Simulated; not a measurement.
**The substitutional impurity Li_Ca in CaO (Fm-3m) at charge −1**

Aim: the structure, spin and electronic states of Li_Ca in CaO (Fm-3m) with charge −1. The model is a cell of 64 host atoms with 1 Ca taken out and 1 Li put in.

Method: plane-wave PAW DFT, PBE; relaxation and single points of a defect supercell at fixed charge in a uniform background.

## Step 1: The structure

The cell holds 64 atoms: 31 Ca, 32 O and 1 Li. Cell: a = 9.660 Å, b = 9.660 Å, c = 9.660 Å, α = 90.0°, β = 90.0°, γ = 90.0°. It derives from CaO (space group Fm-3m). Nearest the centre at fractional (0.500, 0.500, 0.500): Li57 at 0.00 Å, O31 at 2.42 Å, O61 at 2.42 Å, O53 at 2.42 Å, O63 at 2.42 Å, O62 at 2.42 Å, O46 at 2.42 Å, Ca12 at 3.42 Å. The cell carries charge −1.

Structure file:

```xyz
64
Lattice="9.6604 0.0000 0.0000 0.0000 9.6604 0.0000 0.0000 0.0000 9.6604" Properties=species:S:1:pos:R:3 pbc="T T T"
Ca    0.0000    0.0000    0.0000
Ca    0.0000    2.4151    2.4151
Ca    2.4151    0.0000    2.4151
Ca    2.4151    2.4151    0.0000
O     0.0000    0.0000    2.4151
O     0.0000    2.4151    0.0000
O     2.4151    0.0000    0.0000
O     2.4151    2.4151    2.4151
Ca    0.0000    0.0000    4.8302
Ca    0.0000    2.4151    7.2453
Ca    2.4151    0.0000    7.2453
Ca    2.4151    2.4151    4.8302
O     0.0000    0.0000    7.2453
O     0.0000    2.4151    4.8302
O     2.4151    0.0000    4.8302
O     2.4151    2.4151    7.2453
Ca    0.0000    4.8302    0.0000
Ca    0.0000    7.2453    2.4151
Ca    2.4151    4.8302    2.4151
Ca    2.4151    7.2453    0.0000
O     0.0000    4.8302    2.4151
O     0.0000    7.2453    0.0000
O     2.4151    4.8302    0.0000
O     2.4151    7.2453    2.4151
Ca    0.0000    4.8302    4.8302
Ca    0.0000    7.2453    7.2453
Ca    2.4151    4.8302    7.2453
Ca    2.4151    7.2453    4.8302
O     0.0000    4.8302    7.2453
O     0.0000    7.2453    4.8302
O     2.4151    4.8302    4.8302
O     2.4151    7.2453    7.2453
Ca    4.8302    0.0000    0.0000
Ca    4.8302    2.4151    2.4151
Ca    7.2453    0.0000    2.4151
Ca    7.2453    2.4151    0.0000
O     4.8302    0.0000    2.4151
O     4.8302    2.4151    0.0000
O     7.2453    0.0000    0.0000
O     7.2453    2.4151    2.4151
Ca    4.8302    0.0000    4.8302
Ca    4.8302    2.4151    7.2453
Ca    7.2453    0.0000    7.2453
Ca    7.2453    2.4151    4.8302
O     4.8302    0.0000    7.2453
O     4.8302    2.4151    4.8302
O     7.2453    0.0000    4.8302
O     7.2453    2.4151    7.2453
Ca    4.8302    4.8302    0.0000
Ca    4.8302    7.2453    2.4151
Ca    7.2453    4.8302    2.4151
Ca    7.2453    7.2453    0.0000
O     4.8302    4.8302    2.4151
O     4.8302    7.2453    0.0000
O     7.2453    4.8302    0.0000
O     7.2453    7.2453    2.4151
Li    4.8302    4.8302    4.8302
Ca    4.8302    7.2453    7.2453
Ca    7.2453    4.8302    7.2453
Ca    7.2453    7.2453    4.8302
O     4.8302    4.8302    7.2453
O     4.8302    7.2453    4.8302
O     7.2453    4.8302    4.8302
O     7.2453    7.2453    7.2453
```

Known beforehand: the electronic dielectric constant, 3.79, and the static one, 16.74, from a response run on this crystal (DFPT, PBE) at that run's own cell.

The cell's shortest repeat is 9.7 Å.

## Step 2: Geometry, PBE

Random displacements of about 0.03 Å break the site symmetry at the start, so that the relaxation can reach a distorted minimum if there is one. Forces are taken at the zone centre alone. The cell holds 1 electron more than the neutral one, with a uniform background that keeps it neutral on the whole.

File qm1.relax_smeared/input.yaml:

```yaml
crystal:
  lattice:
    - [4.83021057, 0.0, 0.0]
    - [0.0, 4.83021057, 0.0]
    - [0.0, 0.0, 4.83021057]
  atoms:
    - { symbol: Ca, position: [0.0, 0.0, 0.0] }
    - { symbol: Ca, position: [0.0, 0.5, 0.5] }
    - { symbol: Ca, position: [0.5, 0.0, 0.5] }
    - { symbol: Ca, position: [0.5, 0.5, 0.0] }
    - { symbol: O, position: [0.0, 0.0, 0.5] }
    - { symbol: O, position: [0.0, 0.5, 0.0] }
    - { symbol: O, position: [0.5, 0.0, 0.0] }
    - { symbol: O, position: [0.5, 0.5, 0.5] }
  supercell: [2, 2, 2]
  defects: [{ substitution: { at: 56, symbol: Li } }]
total_charge: -1
basis:
  ecutwfc: 420
  xc_grid: 2
hamiltonian:
  xc: pbe
  pseudopotentials: { kind: paw, paw: { folder: soft_1 } }
kpoints:
  mp_grid: { grid: [1, 1, 1] }
scf:
  occupations: { method: fermi_dirac, width: 0.01 }
  max_iter: 80
output:
  forces: true
  charged_corrections: { epsilon: 3.79, static_epsilon: 16.74 }
relax:
  f_tol: 0.008
  max_steps: 80
  random_displacement: { amplitude: 0.03, seed: 5 }
checkpoint:
  write: "../qm1.relax_smeared.run"
  compress: false
  write_wavefunctions: true
  write_every: 100000
```

Started as:

```console
$ dft run input.yaml --threads 4 --pin off --max-ram 7536MiB --backend cpu --events-out ev --progress --plain --runs-dir out
```

Numbers of over 12 decimals in the logs are rounded to 6 here.

The log of the run:

```text
[... repeated set-up lines and file paths are left out, and long positions are rounded to six places ...]
Engine: dft, aarch64-unknown-linux-gnu
Pseudopotentials: kind: paw
Pseudopotential: Ca, paw, valence charge 10, recommended cutoff 420 eV (normal), soft_1/Ca.paw
Pseudopotential: O, paw, valence charge 6, recommended cutoff 420 eV (normal), soft_1/O.paw
Pseudopotential: Li, paw, valence charge 3, recommended cutoff 420 eV (normal), soft_1/Li.paw
Functional definition: PBE
  parameter kappa = 0.804
  parameter beta = 0.066725
  exchange = pbe_x(kappa = kappa, mu = beta*pi^2/3)
  correlation = pbe_c(beta = beta)
Crystal: 64 atoms, lattice volume = 901.547 Å³
Basis set: ecut = 420 eV, 17557 PW (Γ), exchange–correlation on 144×144×144 points (8 copies of the dense FFT grid, shifted against one another)
Bands: 317, of which v1, the nominal top of the filled ones, is band 253 counted from 1 (252 counted from 0)
Symmetry: 1 space group operations
k-points: 1
Non-local potential: Ca, projectors of the file, l = 0: 3, l = 1: 2, l = 2: 2
Non-local potential: O, projectors of the file, l = 0: 2, l = 1: 2, l = 2: 1
Non-local potential: Li, projectors of the file, l = 0: 3, l = 1: 2, l = 2: 1
PAW form: soft (Blöchl's): semilocal exchange-correlation on the pseudo side does not see the compensation charge
PAW one-centre angular grid: Ca, 110 points (default); XC on 64 Gauss nodes
PAW one-centre angular grid: O, 110 points (default); XC on 64 Gauss nodes
PAW one-centre angular grid: Li, 110 points (default); XC on 96 Gauss nodes
Initial density: superposition of atomic densities (chi_scale 0.1, normalization cell, long waves kept (reshape's long-wave potential 0.22 eV rms))
Initial wavefunctions: pseudopotential atomic-orbital guess
Functional: x = pbe(κ = 0.804, μ = 0.219515), c = pbe(β = 0.066725)
SCF iter   1: F=—  HF=-74799.235912 eV  |F-HF|=—  |Δ(HF+E_count)|=         —  Δρ=1.00e-1  dr2=8.45e1  ethr=3.10e-3  ⟨swp⟩=10.0  Hψ=1777  notcnv=0  defer=15
preconditioner: auto → Resta (q_TF=auto, 2.478 Å⁻¹)  ε∞=3.5  [insulator: Δε(μ)=1.528 eV  Ē_g=16.525 eV  σ=0.010 eV  W_gap=1.00  n_scr=250 (ndim 8)  ℏωp=26.0 eV  f_vac=0.000  D(μ)=0.00/eV (n_scr^D=0)  ε∞_Penn≈3.5]
SCF iter   2: F=—  HF=-74780.362139 eV  |F-HF|=—  |Δ(HF+E_count)|=    1.89e1  Δρ=2.43e-2  dr2=6.29e0  ethr=3.10e-3  ⟨swp⟩=2.0  Hψ=624  notcnv=0  defer=57
SCF iter   3: F=—  HF=-74780.310778 eV  |F-HF|=—  |Δ(HF+E_count)|=   5.14e-2  Δρ=1.39e-2  dr2=1.95e0  ethr=1.24e-3  ⟨swp⟩=3.0  Hψ=519  notcnv=0  defer=57
SCF iter   4: F=—  HF=-74780.802533 eV  |F-HF|=—  |Δ(HF+E_count)|=   4.92e-1  Δρ=4.07e-3  dr2=1.49e-1  ethr=3.86e-4  ⟨swp⟩=3.0  Hψ=502  notcnv=0  defer=57
SCF iter   5: F=—  HF=-74780.850097 eV  |F-HF|=—  |Δ(HF+E_count)|=   4.76e-2  Δρ=1.41e-3  dr2=1.57e-2  ethr=2.94e-5  ⟨swp⟩=2.0  Hψ=474  notcnv=0  defer=57
SCF iter   6: F=—  HF=-74780.855339 eV  |F-HF|=—  |Δ(HF+E_count)|=   5.24e-3  Δρ=3.18e-4  dr2=6.61e-4  ethr=3.11e-6  ⟨swp⟩=3.0  Hψ=395  notcnv=0  defer=57
SCF iter   7: F=—  HF=-74780.858259 eV  |F-HF|=—  |Δ(HF+E_count)|=   2.92e-3  Δρ=7.80e-5  dr2=3.84e-5  ethr=1.31e-7  ⟨swp⟩=2.0  Hψ=503  notcnv=0  defer=57
SCF iter   8: F=—  HF=-74780.858275 eV  |F-HF|=—  |Δ(HF+E_count)|=   1.55e-5  Δρ=2.48e-5  dr2=3.68e-6  ethr=7.59e-9  ⟨swp⟩=2.0  Hψ=478  notcnv=0  defer=57
SCF iter   9: F=-74780.858277 eV  HF=-74780.858277 eV  |F-HF|=6.23e-8  |Δ(HF+E_count)|=   1.82e-6  Δρ=5.39e-6  dr2=1.94e-7  ethr=3.16e-10  ⟨swp⟩=4.0  Hψ=832  notcnv=0
SCF 1 converged in 9 iterations: F = -74780.858277 eV  dr2 = 1.94e-7
  greatest PAW one-centre occupation: 1.000 electrons in one spin orbital (limit 2), on the Li atom at site 56 (counted from 0), in its partial waves of l = 0
relax step   1: F+E_penalty+E_count = -74780.85827667 eV  Δ(F+E_penalty+E_count) = +0.000e0 eV  max|allowed force component| = 7.996e-1 eV/Å  Δτ_max = 0.0000 Å  (9 SCF iters, dr2 threshold 1.60e-6 eV, accepted)
[... the SCF cycles and remarks between the steps are left out from here to the last step ...]
relax step   2: F+E_penalty+E_count = -74780.77534069 eV  Δ(F+E_penalty+E_count) = +8.294e-2 eV  max|allowed force component| = 8.174e-1 eV/Å  Δτ_max = 0.1670 Å  (7 SCF iters, dr2 threshold 4.00e-5 eV, rejected (line search))
relax step   3: F+E_penalty+E_count = -74781.37567536 eV  Δ(F+E_penalty+E_count) = -5.174e-1 eV  max|allowed force component| = 6.566e-2 eV/Å  Δτ_max = 0.0806 Å  (9 SCF iters, accepted)
relax step   4: F+E_penalty+E_count = -74781.37960412 eV  Δ(F+E_penalty+E_count) = -3.929e-3 eV  max|allowed force component| = 3.195e-2 eV/Å  Δτ_max = 0.0178 Å  (7 SCF iters, dr2 threshold 2.69e-7 eV, accepted)
relax step   5: F+E_penalty+E_count = -74781.38046440 eV  Δ(F+E_penalty+E_count) = -8.603e-4 eV  max|allowed force component| = 8.053e-3 eV/Å  Δτ_max = 0.0347 Å  (7 SCF iters, accepted)
relax step   6: F+E_penalty+E_count = -74781.38064430 eV  Δ(F+E_penalty+E_count) = -1.799e-4 eV  max|allowed force component| = 1.522e-2 eV/Å  Δτ_max = 0.0253 Å  (7 SCF iters, accepted)
relax step   7: F+E_penalty+E_count = -74781.38086107 eV  Δ(F+E_penalty+E_count) = -2.168e-4 eV  max|allowed force component| = 2.804e-2 eV/Å  Δτ_max = 0.0333 Å  (7 SCF iters, accepted)
relax step   8: F+E_penalty+E_count = -74781.37784316 eV  Δ(F+E_penalty+E_count) = +3.018e-3 eV  max|allowed force component| = 9.197e-2 eV/Å  Δτ_max = 0.1954 Å  (7 SCF iters, dr2 threshold 7.86e-7 eV, rejected (line search))
relax step   9: F+E_penalty+E_count = -74781.38281704 eV  Δ(F+E_penalty+E_count) = -1.956e-3 eV  max|allowed force component| = 2.030e-2 eV/Å  Δτ_max = 0.0977 Å  (8 SCF iters, accepted)
relax step  10: F+E_penalty+E_count = -74781.38286534 eV  Δ(F+E_penalty+E_count) = -4.830e-5 eV  max|allowed force component| = 2.413e-2 eV/Å  Δτ_max = 0.0969 Å  (7 SCF iters, dr2 threshold 2.16e-7 eV, accepted)
relax step  11: F+E_penalty+E_count = -74781.38361027 eV  Δ(F+E_penalty+E_count) = -7.449e-4 eV  max|allowed force component| = 2.813e-3 eV/Å  Δτ_max = 0.0309 Å  (6 SCF iters, dr2 threshold 3.05e-7 eV, accepted)
relax step  12: F+E_penalty+E_count = -74781.38361032 eV  Δ(F+E_penalty+E_count) = -5.538e-8 eV  max|allowed force component| = 2.774e-3 eV/Å  Δτ_max = 0.0000 Å  (4 SCF iters, accepted)
SCF iter   1: F=—  HF=-74781.381701 eV  |F-HF|=—  |Δ(HF+E_count)|=         —  Δρ=1.68e-4  dr2=1.91e-4  ethr=4.24e-7  ⟨swp⟩=4.0  Hψ=772  notcnv=0  defer=57
SCF iter   2: F=—  HF=-74781.381715 eV  |F-HF|=—  |Δ(HF+E_count)|=   1.38e-5  Δρ=8.96e-5  dr2=6.21e-5  ethr=3.77e-8  ⟨swp⟩=2.0  Hψ=596  notcnv=0  defer=57
SCF iter   3: F=—  HF=-74781.383607 eV  |F-HF|=—  |Δ(HF+E_count)|=   1.89e-3  Δρ=5.07e-5  dr2=1.98e-5  ethr=1.23e-8  ⟨swp⟩=2.0  Hψ=513  notcnv=0  defer=57
SCF iter   4: F=—  HF=-74781.383604 eV  |F-HF|=—  |Δ(HF+E_count)|=   2.76e-6  Δρ=1.39e-5  dr2=1.25e-6  ethr=3.91e-9  ⟨swp⟩=2.0  Hψ=386  notcnv=0  defer=57
SCF iter   5: F=—  HF=-74781.383605 eV  |F-HF|=—  |Δ(HF+E_count)|=   7.17e-7  Δρ=3.64e-6  dr2=9.16e-8  ethr=2.47e-10  ⟨swp⟩=2.0  Hψ=513  notcnv=0  defer=57
SCF iter   6: F=-74781.383605 eV  HF=-74781.383605 eV  |F-HF|=5.53e-10  |Δ(HF+E_count)|=   1.04e-7  Δρ=1.42e-6  dr2=1.54e-8  ethr=1.26e-11  ⟨swp⟩=4.0  Hψ=828  notcnv=0
SCF 13 converged in 6 iterations: F = -74781.383605 eV  dr2 = 1.54e-8
relax step  13: F+E_penalty+E_count = -74781.38360499 eV  Δ(F+E_penalty+E_count) = +5.331e-6 eV  max|allowed force component| = 2.942e-3 eV/Å  Δτ_max = 0.0139 Å  (6 SCF iters, accepted)
NSCF: frozen V_eff on 1 k-points
the band table was solved once a step of the walk had ended and its energy, with any forces and stress, was formed, with the checks that follow a solve (1324 applications of the Hamiltonian). They found nothing against the state; [...]
SCF converged after 6 iterations
Free energy (F): -74781.383605 eV
Harris-Foulkes:  -74781.383605 eV  (|F-HF|=5.53e-10)
Internal energy: -74781.383605 eV  (E = F + TS)
E sigma→0 (E₀):  -74781.383605 eV
Fermi energy:    9.200716 eV
--- Per-component energies (eV) ---
  E_band       = -3380.903887
  E_kinetic    = 13373.062602
  E_local      = -28823.948594  (includes V_loc(G=0)·N_el)
  E_nonlocal   = 4450.678742
  E_hartree    = 9600.801914
  E_xc         = -6338.268719
  E_vxc        = -7953.942888  (∫ρ·V_xc dr)
  E_paw        = -32048.058788  (= ΣΔE_a)
  E_vpaw       = -3628.377311  (= ΣTr[D̂ρ^β])
  E_aug_tail   = 0.024246  (compensation charges beyond the density's cutoff)
  E_ewald      = -34995.675007
  E_smearing   = -0.000000  (= −TS)
  E_closure    = 0.000000  (closes the sum)
  E_deformation_potential = -18.604612  (in the stress; not in F)
  Σ components = -74781.383605   (vs F -74781.383605, Δ=0.00e0)
--- Forces (eV/Å), atoms counted from 1 ---
  atom   1  Ca     0.00169301     0.00047313    -0.00099163
  atom   2  Ca    -0.00008671     0.00121353     0.00116816
  [... 9 atoms left out ...]
  atom  12  Ca     0.00023552    -0.00107181    -0.00166965
  [... 6 atoms left out ...]
  atom  19  Ca     0.00158514    -0.00048254     0.00073409
  [... 11 atoms left out ...]
  atom  31  O      0.00170842    -0.00091885     0.00106159
  [... 2 atoms left out ...]
  atom  34  Ca    -0.00034825     0.00121772     0.00094604
  [... 11 atoms left out ...]
  atom  46  O     -0.00036791     0.00177720     0.00090384
  [... 6 atoms left out ...]
  atom  53  O     -0.00018890    -0.00024890     0.00054276
  [... 3 atoms left out ...]
  atom  57  Li    -0.00087913    -0.00059316     0.00058862
  [... 3 atoms left out ...]
  atom  61  O     -0.00050235    -0.00102659    -0.00077972
  atom  62  O     -0.00017936     0.00000196    -0.00024946
  atom  63  O     -0.00009201    -0.00064141     0.00037406
  [... 1 atom left out ...]
  max |Σ_I F_I| component: 8.32e-5 eV/Å
--- Charged-cell corrections in eV (Makov–Payne, q = -1.000 e, ε = 16.740) ---
  F (periodic)     = -74781.383605  (uncorrected; the corrections below are reported, never added to it)
  E_corr1          = +0.126321  (monopole, q²α_M/2εL)
  F Makov-Payne    = -74781.257284  (F + E_corr1; no measured alignment; for a localised charge, not one spread in a band: unchecked)
  no potential alignment in this run, which stands beside a crystal: run the host's input off dft write-host-input, and read the two finished runs by dft place-levels (neither reads a slab, a wire or a sheet, whose cell leaves a vacuum)
--- Band table (eV) ---
  k-point 0: bands = ["-36.6428", "-30.4699", "-30.4297", "-30.4297", [... 309 left out ...] "14.9834", "14.9863", "14.9864", "15.0649"]
--- Relaxed structure (13 steps of the walk, 11 accepted, 0 SCFs on fresh bases) ---
  F+E_penalty+E_count = -74781.38360499 eV   max|allowed force component| = 2.942e-3 eV/Å
  atoms:
    - { symbol: Ca, position: [-3.4776381191968995e-5, -0.000106, -0.000169] }
    - { symbol: Ca, position: [8.194881790694434e-5, 0.251250, 0.250599] }
    [... 9 atoms left out ...]
    - { symbol: Ca, position: [0.253045, 0.252973, 0.499871] }
    [... 6 atoms left out ...]
    - { symbol: Ca, position: [0.255270, 0.499933, 0.253314] }
    [... 11 atoms left out ...]
    - { symbol: O, position: [0.249323, 0.499383, 0.500327] }
    [... 2 atoms left out ...]
    - { symbol: Ca, position: [0.500018, 0.255185, 0.253310] }
    [... 11 atoms left out ...]
    - { symbol: O, position: [0.499463, 0.249261, 0.500332] }
    [... 6 atoms left out ...]
    - { symbol: O, position: [0.500080, 0.499995, 0.238512] }
    [... 3 atoms left out ...]
    - { symbol: Li, position: [0.485282, 0.485123, 0.514792] }
    [... 3 atoms left out ...]
    - { symbol: O, position: [0.499461, 0.499377, 0.750354] }
    - { symbol: O, position: [0.500077, 0.761122, 0.499723] }
    - { symbol: O, position: [0.761187, 0.499995, 0.499716] }
    [... 1 atom left out ...]
```

Elapsed: 67 s, on 4 threads of Arm Neoverse V2, shared host; peak memory 1.2 GiB.

Step by step:

```csv
step,energy less that of the first step (eV),largest force component (eV/Å)
1,0.0000,0.7996
2,0.0829,0.8174
3,-0.5174,0.0657
4,-0.5213,0.0319
5,-0.5222,0.0081
6,-0.5224,0.0152
7,-0.5226,0.0280
8,-0.5196,0.0920
9,-0.5245,0.0203
10,-0.5246,0.0241
11,-0.5253,0.0028
12,-0.5253,0.0028
13,-0.5253,0.0029
```

Relaxation steps 2, 8 were tried and not accepted.

The atoms that moved most (Å, from the sites as typed, ahead of the random displacement, the mean shift of all atoms taken out):

```csv
atom,dx,dy,dz,length
Li57,-0.143,-0.144,0.146,0.250
O53,0.000,0.000,-0.108,0.108
O62,0.000,0.107,0.000,0.107
O63,0.107,0.000,0.000,0.107
Ca50,0.000,-0.049,0.049,0.069
Ca51,-0.049,0.000,0.049,0.069
Ca60,-0.049,-0.049,0.000,0.069
Ca34,-0.001,0.050,0.035,0.061
```

The largest force component ends at 0.0029 eV/Å, within the tolerance of 0.008 eV/Å. The energy fell by 0.53 eV, counted from the randomly displaced start.

Neighbours of Li57 at the end:

```csv
atom,distance (Å)
O61,2.284
O46,2.287
O31,2.288
O63,2.673
O62,2.674
O53,2.677
Ca42,3.174
Ca27,3.174
Ca12,3.175
```

(Continued in part 2 of 2.)

[Logs are printed without paths, hosts, clocks, repeated set-up lines and the standing remarks that a program may print on its own settings, such as how far it seeks lower states.]

[Hosts, paths, dates, database ids (printed as entryN), source tags and the programs' standing remarks are cut or masked in the printed files.]

[A defect's name tells the site on which it was built; relaxed atoms can leave that site.]

[For some hosts the program warned that the k-mesh of the response run may be too coarse for force constants and the static dielectric constant; such warnings are not shown here.]
